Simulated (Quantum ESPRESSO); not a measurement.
# CaF2 (Fm-3m): thermal conductivity from displaced supercells, part 4 of 6

Wanted: κ(T) of CaF2 with its sensitivity to mesh, solver and scattering.

Measurements to reproduce:
- thermal conductivity 9.76 W/m/K near room temperature (given in “Predicting the lattice thermal conductivity of solids by solving the Boltzmann transport equation: AFLOW - AAPL an automated, accurate and efficient framework”, 2017, arXiv:1611.05481)

Quantum ESPRESSO 7.5; DFT LDA, scalar-relativistic, plane waves, GBRV ultrasoft pseudopotentials.

So far. Step 3 (Finding the static equilibrium): After the last step pw.x solved the final cell once more on a basis chosen for it, which moves the energy without moving the atoms. Step 4 (Ground state at this cell): On a basis chosen for the relaxed cell the pressure is -0.009 GPa, small enough for phonons. The relaxed cell has a = 5.326 Å (conventional setting).

**5. Born charges and dielectric tensor**

In a polar crystal the Born charges and ε∞ give the long-range dipole term that a finite supercell misses. They are those of this k-mesh and were not tested on a denser one; where the gap is small they converge slowly, and the LO modes with them.

ph.in

```
phonons
&INPUTPH
  prefix = 'x'
  outdir = './tmp'
  fildyn = 'x.dyn'
  tr2_ph = 1.0d-18
  epsil  = .true.
/
0.000000000 0.000000000 0.000000000
```

scf.in

```
&CONTROL
  calculation = 'scf'
  prefix      = 'x'
  outdir      = './tmp'
  pseudo_dir  = './pseudo'
  tprnfor     = .true.
  tstress     = .true.
/
&SYSTEM
  ibrav       = 0
  nat         = 3
  ntyp        = 2
  ecutwfc     = 45.0
  ecutrho     = 270.0
  occupations = 'fixed'
  nbnd        = 14
/
&ELECTRONS
  conv_thr         = 1.0d-12
  mixing_beta      = 0.7
  electron_maxstep = 100
/
ATOMIC_SPECIES
 Ca     40.0780  Ca.upf
 F      18.9984  F.upf
CELL_PARAMETERS angstrom
     0.000000000    2.663030348    2.663030348
     2.663030348    0.000000000    2.663030348
     2.663030348    2.663030348    0.000000000
ATOMIC_POSITIONS crystal
 Ca     0.000000000   0.000000000   0.000000000
 F      0.250000000   0.250000000   0.250000000
 F      0.750000000   0.750000000   0.750000000
K_POINTS automatic
 8 8 8 0 0 0
```

Started as:

```
> OMP_NUM_THREADS=1 mpirun -n 8 ph.x -nk 8 -in ph.in > ph.out
```

The log of the run:

```text
[banner, memory and clock lines left out]
Program PHONON v.7.5

     ./tmp/x.save/

     IMPORTANT: XC functional enforced from input :
     Exchange-correlation= PZ
                           (   1   1   0   0   0   0   0)
     Any further DFT definition will be discarded
     Please, verify this is what you really want

     G-vector sticks info

     Check: negative core charge=   -0.000002
     Reading collected, re-writing distributed wavefunctions in ./tmp/

     Number and degeneracy of irreps per q-point
       N         xq(1)         xq(2)         xq(3)   N irreps
       1   0.000000000   0.000000000   0.000000000       3
        3   3   3

     Calculation of q =    0.0000000   0.0000000   0.0000000

     phonons

     bravais-lattice index     =            0
     lattice parameter (alat)  =       7.1169  a.u.
     unit-cell volume          =     254.8913 (a.u.)^3
     number of atoms/cell      =            3
     number of atomic types    =            2
     kinetic-energy cut-off    =      45.0000  Ry
     charge density cut-off    =     270.0000  Ry
     convergence threshold     =      1.0E-18
     beta                      =       0.7000
     number of iterations used =            4
     Exchange-correlation= PZ
                           (   1   1   0   0   0   0   0)

     celldm(1)=    7.11689  celldm(2)=    0.00000  celldm(3)=    0.00000
     celldm(4)=    0.00000  celldm(5)=    0.00000  celldm(6)=    0.00000

     crystal axes: (cart. coord. in units of alat)
               a(1) = (  0.0000  0.7071  0.7071 )
               a(2) = (  0.7071  0.0000  0.7071 )
               a(3) = (  0.7071  0.7071  0.0000 )

     reciprocal axes: (cart. coord. in units 2 pi/alat)
               b(1) = ( -0.7071  0.7071  0.7071 )
               b(2) = (  0.7071 -0.7071  0.7071 )
               b(3) = (  0.7071  0.7071 -0.7071 )

     Atoms inside the unit cell:

     Cartesian axes

     site n.  atom      mass           positions (alat units)
        1  Ca     40.0780   tau(    1) = (    0.00000    0.00000    0.00000  )
        2  F      18.9984   tau(    2) = (    0.35355    0.35355    0.35355  )
        3  F      18.9984   tau(    3) = (    1.06066    1.06066    1.06066  )

     Computing dynamical matrix for
                    q = (   0.0000000   0.0000000   0.0000000 )

     49 Sym.Ops. (with q -> -q+G )

     G cutoff =  346.4049  (  19195 G-vectors)     FFT grid: ( 40, 40, 40)
     G cutoff =  230.9366  (  10417 G-vectors)  smooth grid: ( 32, 32, 32)
     number of k points=    29
                       cart. coord. in units 2pi/alat
        k(    1) = (   0.0000000   0.0000000   0.0000000), wk =   0.0039062
        k(    2) = (   0.0883883   0.0883883  -0.0883883), wk =   0.0312500
        k(    3) = (   0.1767767   0.1767767  -0.1767767), wk =   0.0312500
        k(    4) = (   0.2651650   0.2651650  -0.2651650), wk =   0.0312500
        k(    5) = (  -0.3535534  -0.3535534   0.3535534), wk =   0.0156250
        k(    6) = (   0.1767767   0.0000000   0.0000000), wk =   0.0234375
        k(    7) = (   0.2651650   0.0883883  -0.0883883), wk =   0.0937500
        k(    8) = (   0.3535534   0.1767767  -0.1767767), wk =   0.0937500
        k(    9) = (  -0.2651650  -0.4419417   0.4419417), wk =   0.0937500
        k(   10) = (  -0.1767767  -0.3535534   0.3535534), wk =   0.0937500
        k(   11) = (  -0.0883883  -0.2651650   0.2651650), wk =   0.0937500
        k(   12) = (   0.0000000  -0.1767767   0.1767767), wk =   0.0468750
        k(   13) = (   0.3535534   0.0000000   0.0000000), wk =   0.0234375
        k(   14) = (   0.4419417   0.0883883  -0.0883883), wk =   0.0937500
        k(   15) = (  -0.1767767  -0.5303301   0.5303301), wk =   0.0937500
        k(   16) = (  -0.0883883  -0.4419417   0.4419417), wk =   0.0937500
[...]
k(   22) = (   0.3535534   0.1767767   0.0000000), wk =   0.0937500
        k(   23) = (  -0.2651650  -0.4419417   0.6187184), wk =   0.1875000
        k(   24) = (  -0.1767767  -0.3535534   0.5303301), wk =   0.0937500
        k(   25) = (  -0.1767767  -0.5303301   0.7071068), wk =   0.0937500
        k(   26) = (  -0.0883883  -0.4419417   0.6187184), wk =   0.1875000
        k(   27) = (   0.0000000  -0.3535534   0.5303301), wk =   0.0937500
        k(   28) = (  -0.7071068   0.1767767  -0.0000000), wk =   0.0468750
        k(   29) = (  -0.7071068   0.3535534   0.0000000), wk =   0.0234375

     PseudoPot. # 1 for Ca read from file:
     ./pseudo/Ca.upf
     Pseudo is Ultrasoft + core correction, Zval = 10.0
     Using radial grid of  845 points,  6 beta functions with:
                l(1) =   0
                l(2) =   0
                l(3) =   1
                l(4) =   1
                l(5) =   2
                l(6) =   2
     Q(r) pseudized with  8 coefficients,  rinner =    1.500   1.500   1.500
                                                       1.500   1.500

     PseudoPot. # 2 for F  read from file:
     ./pseudo/F.upf
     Pseudo is Ultrasoft, Zval =  7.0
     Using radial grid of  799 points,  4 beta functions with:
                l(1) =   0
                l(2) =   0
                l(3) =   1
                l(4) =   1
     Q(r) pseudized with  8 coefficients,  rinner =    0.950   0.950   0.950

     Mode symmetry, O_h (m-3m)  point group:

     Electric field:
     Dielectric constant
     Born effective charges as d Force / d E

     Atomic displacements:
     There are    3 irreducible representations

     Representation     1      3 modes -  To be done

     Representation     2      3 modes -  To be done

     Representation     3      3 modes -  To be done

     Alpha used in Ewald sum =   2.6000

     Electric Fields Calculation

      thresh= 1.000E-02 alpha_mix =  0.700 |ddv_scf|^2 =  2.577E-08

      thresh= 1.605E-05 alpha_mix =  0.700 |ddv_scf|^2 =  2.855E-09

      thresh= 5.343E-06 alpha_mix =  0.700 |ddv_scf|^2 =  4.737E-11

      thresh= 6.882E-07 alpha_mix =  0.700 |ddv_scf|^2 =  8.621E-13

      thresh= 9.285E-08 alpha_mix =  0.700 |ddv_scf|^2 =  8.807E-15

      thresh= 9.385E-09 alpha_mix =  0.700 |ddv_scf|^2 =  1.416E-17

      thresh= 3.763E-10 alpha_mix =  0.700 |ddv_scf|^2 =  5.760E-19

     End of electric fields calculation

          Dielectric constant in cartesian axis

          (       2.362648661       0.000000000       0.000000000 )
          (       0.000000000       2.362648661       0.000000000 )
          (       0.000000000       0.000000000       2.362648661 )

          Effective charges (d Force / dE) in cartesian axis without acoustic sum rule applied (asr)

           atom    1  Ca    Mean Z*:        2.37754
      Ex  (        2.37754        0.00000       -0.00000 )
      Ey  (        0.00000        2.37754       -0.00000 )
      Ez  (       -0.00000        0.00000        2.37754 )
           atom    2  F     Mean Z*:       -1.18822
      Ex  (       -1.18822       -0.00000       -0.00000 )
      Ey  (       -0.00000       -1.18822        0.00000 )
      Ez  (       -0.00000        0.00000       -1.18822 )
           atom    3  F     Mean Z*:       -1.18822
      Ex  (       -1.18822        0.00000       -0.00000 )
      Ey  (        0.00000       -1.18822       -0.00000 )
      Ez  (       -0.00000       -0.00000       -1.18822 )

          Effective charges Sum: Mean:        0.00111
              0.00111        0.00000       -0.00000
              0.00000        0.00111        0.00000
             -0.00000       -0.00000        0.00111

          Effective charges (d Force / dE) in cartesian axis with asr applied:
           atom    1  Ca    Mean Z*:        2.37717
      E*x (        2.37717        0.00000       -0.00000 )
      E*y (        0.00000        2.37717       -0.00000 )
      E*z (       -0.00000        0.00000        2.37717 )
           atom    2  F     Mean Z*:       -1.18858
      E*x (       -1.18858       -0.00000        0.00000 )
      E*y (       -0.00000       -1.18858        0.00000 )
      E*z (        0.00000        0.00000       -1.18858 )
           atom    3  F     Mean Z*:       -1.18858
      E*x (       -1.18858       -0.00000        0.00000 )
      E*y (       -0.00000       -1.18858       -0.00000 )
      E*z (        0.00000       -0.00000       -1.18858 )

     Representation #   1 modes #   1   2   3

     Self-consistent Calculation

      thresh= 1.000E-02 alpha_mix =  0.700 |ddv_scf|^2 =  1.218E-06

      thresh= 1.104E-04 alpha_mix =  0.700 |ddv_scf|^2 =  1.285E-09

      thresh= 3.584E-06 alpha_mix =  0.700 |ddv_scf|^2 =  1.480E-11

      thresh= 3.848E-07 alpha_mix =  0.700 |ddv_scf|^2 =  6.506E-14

      thresh= 2.551E-08 alpha_mix =  0.700 |ddv_scf|^2 =  1.170E-16

      thresh= 1.082E-09 alpha_mix =  0.700 |ddv_scf|^2 =  1.167E-18

      thresh= 1.080E-10 alpha_mix =  0.700 |ddv_scf|^2 =  2.288E-20

     End of self-consistent calculation

     Convergence has been achieved

     Representation #   2 modes #   4   5   6

     Self-consistent Calculation

      thresh= 1.000E-02 alpha_mix =  0.700 |ddv_scf|^2 =  6.881E-07

      thresh= 8.295E-05 alpha_mix =  0.700 |ddv_scf|^2 =  5.172E-09

[...]
thresh= 7.468E-10 alpha_mix =  0.700 |ddv_scf|^2 =  3.688E-19

     End of self-consistent calculation

     Convergence has been achieved

     Representation #   3 modes #   7   8   9

     Self-consistent Calculation

      thresh= 1.000E-02 alpha_mix =  0.700 |ddv_scf|^2 =  1.225E-06

      thresh= 1.107E-04 alpha_mix =  0.700 |ddv_scf|^2 =  1.251E-07

      thresh= 3.537E-05 alpha_mix =  0.700 |ddv_scf|^2 =  6.777E-10

      thresh= 2.603E-06 alpha_mix =  0.700 |ddv_scf|^2 =  1.044E-12

      thresh= 1.022E-07 alpha_mix =  0.700 |ddv_scf|^2 =  6.082E-15

      thresh= 7.799E-09 alpha_mix =  0.700 |ddv_scf|^2 =  3.187E-17

      thresh= 5.646E-10 alpha_mix =  0.700 |ddv_scf|^2 =  6.872E-19

     End of self-consistent calculation

     Convergence has been achieved

     Number of q in the star =    1
     List of q in the star:
          1   0.000000000   0.000000000   0.000000000

          Dielectric constant in cartesian axis

          (       2.362648661       0.000000000       0.000000000 )
          (       0.000000000       2.362648661       0.000000000 )
          (       0.000000000       0.000000000       2.362648661 )

          Effective charges (d Force / dE) in cartesian axis without acoustic sum rule applied (asr)

           atom    1  Ca    Mean Z*:        2.37754
      Ex  (        2.37754        0.00000       -0.00000 )
      Ey  (        0.00000        2.37754       -0.00000 )
      Ez  (       -0.00000        0.00000        2.37754 )
           atom    2  F     Mean Z*:       -1.18822
      Ex  (       -1.18822       -0.00000       -0.00000 )
      Ey  (       -0.00000       -1.18822        0.00000 )
      Ez  (       -0.00000        0.00000       -1.18822 )
           atom    3  F     Mean Z*:       -1.18822
      Ex  (       -1.18822        0.00000       -0.00000 )
      Ey  (        0.00000       -1.18822       -0.00000 )
      Ez  (       -0.00000       -0.00000       -1.18822 )

          Effective charges Sum: Mean:        0.00111
              0.00111        0.00000       -0.00000
              0.00000        0.00111        0.00000
             -0.00000       -0.00000        0.00111

          Effective charges (d Force / dE) in cartesian axis with asr applied:
           atom    1  Ca    Mean Z*:        2.37717
      E*x (        2.37717        0.00000       -0.00000 )
      E*y (        0.00000        2.37717       -0.00000 )
      E*z (       -0.00000        0.00000        2.37717 )
           atom    2  F     Mean Z*:       -1.18858
      E*x (       -1.18858       -0.00000        0.00000 )
      E*y (       -0.00000       -1.18858        0.00000 )
      E*z (        0.00000        0.00000       -1.18858 )
           atom    3  F     Mean Z*:       -1.18858
      E*x (       -1.18858       -0.00000        0.00000 )
      E*y (       -0.00000       -1.18858       -0.00000 )
      E*z (        0.00000       -0.00000       -1.18858 )

     Diagonalizing the dynamical matrix

     q = (    0.000000000   0.000000000   0.000000000 )

 **************************************************************************
     freq (    1) =      -0.330233 [THz] =     -11.015400 [cm-1]
     freq (    2) =      -0.330233 [THz] =     -11.015400 [cm-1]
     freq (    3) =      -0.330233 [THz] =     -11.015400 [cm-1]
     freq (    4) =       8.348374 [THz] =     278.471789 [cm-1]
     freq (    5) =       8.348374 [THz] =     278.471789 [cm-1]
     freq (    6) =       8.348374 [THz] =     278.471789 [cm-1]
     freq (    7) =      10.157846 [THz] =     338.829255 [cm-1]
     freq (    8) =      10.157846 [THz] =     338.829255 [cm-1]
     freq (    9) =      10.157846 [THz] =     338.829255 [cm-1]
 **************************************************************************

     Mode symmetry, O_h (m-3m)  point group:

     freq (   1-   3) =        -11.0  [cm-1]   --> T_1u G_15  G_4- I
     freq (   4-   6) =        278.5  [cm-1]   --> T_1u G_15  G_4- I
     freq (   7-   9) =        338.8  [cm-1]   --> T_2g G_25' G_5+ R
```

The job ended after 30 s (8 MPI ranks of Arm Neoverse V2, shared host; 4 min of CPU time).

ε∞:

```
2.36 0.00 0.00
0.00 2.36 0.00
0.00 0.00 2.36
```

Born charge (rows field, columns displacement), before the sum rule (e), principal values of the symmetric part by kind of site:

```tsv
atom	atoms with these values	low	middle	high	mean
Ca1	1	2.38	2.38	2.38	2.38
F2	2	-1.19	-1.19	-1.19	-1.19
```

In full for Ca1:

```
2.38 0.00 0.00
0.00 2.38 0.00
0.00 0.00 2.38
```

The Born charges sum to zero within 0.0011 e; the rest is removed before use. Acoustic frequencies in this log differ from zero by the error of the sum rule, which ph.x does not impose.

(Continued in part 5 of 6.)

[Logs are printed without paths, hosts, clocks, repeated set-up lines and the standing remarks that a program may print on its own settings, such as how far it seeks lower states.]

[Hosts, paths, dates, database ids (printed as entryN), source tags and the programs' standing remarks are cut or masked in the printed files.]

[A step with changed settings may run another functional than the one named; its input shows which.]

[Of the runs on displaced cells, only some may be shown.]
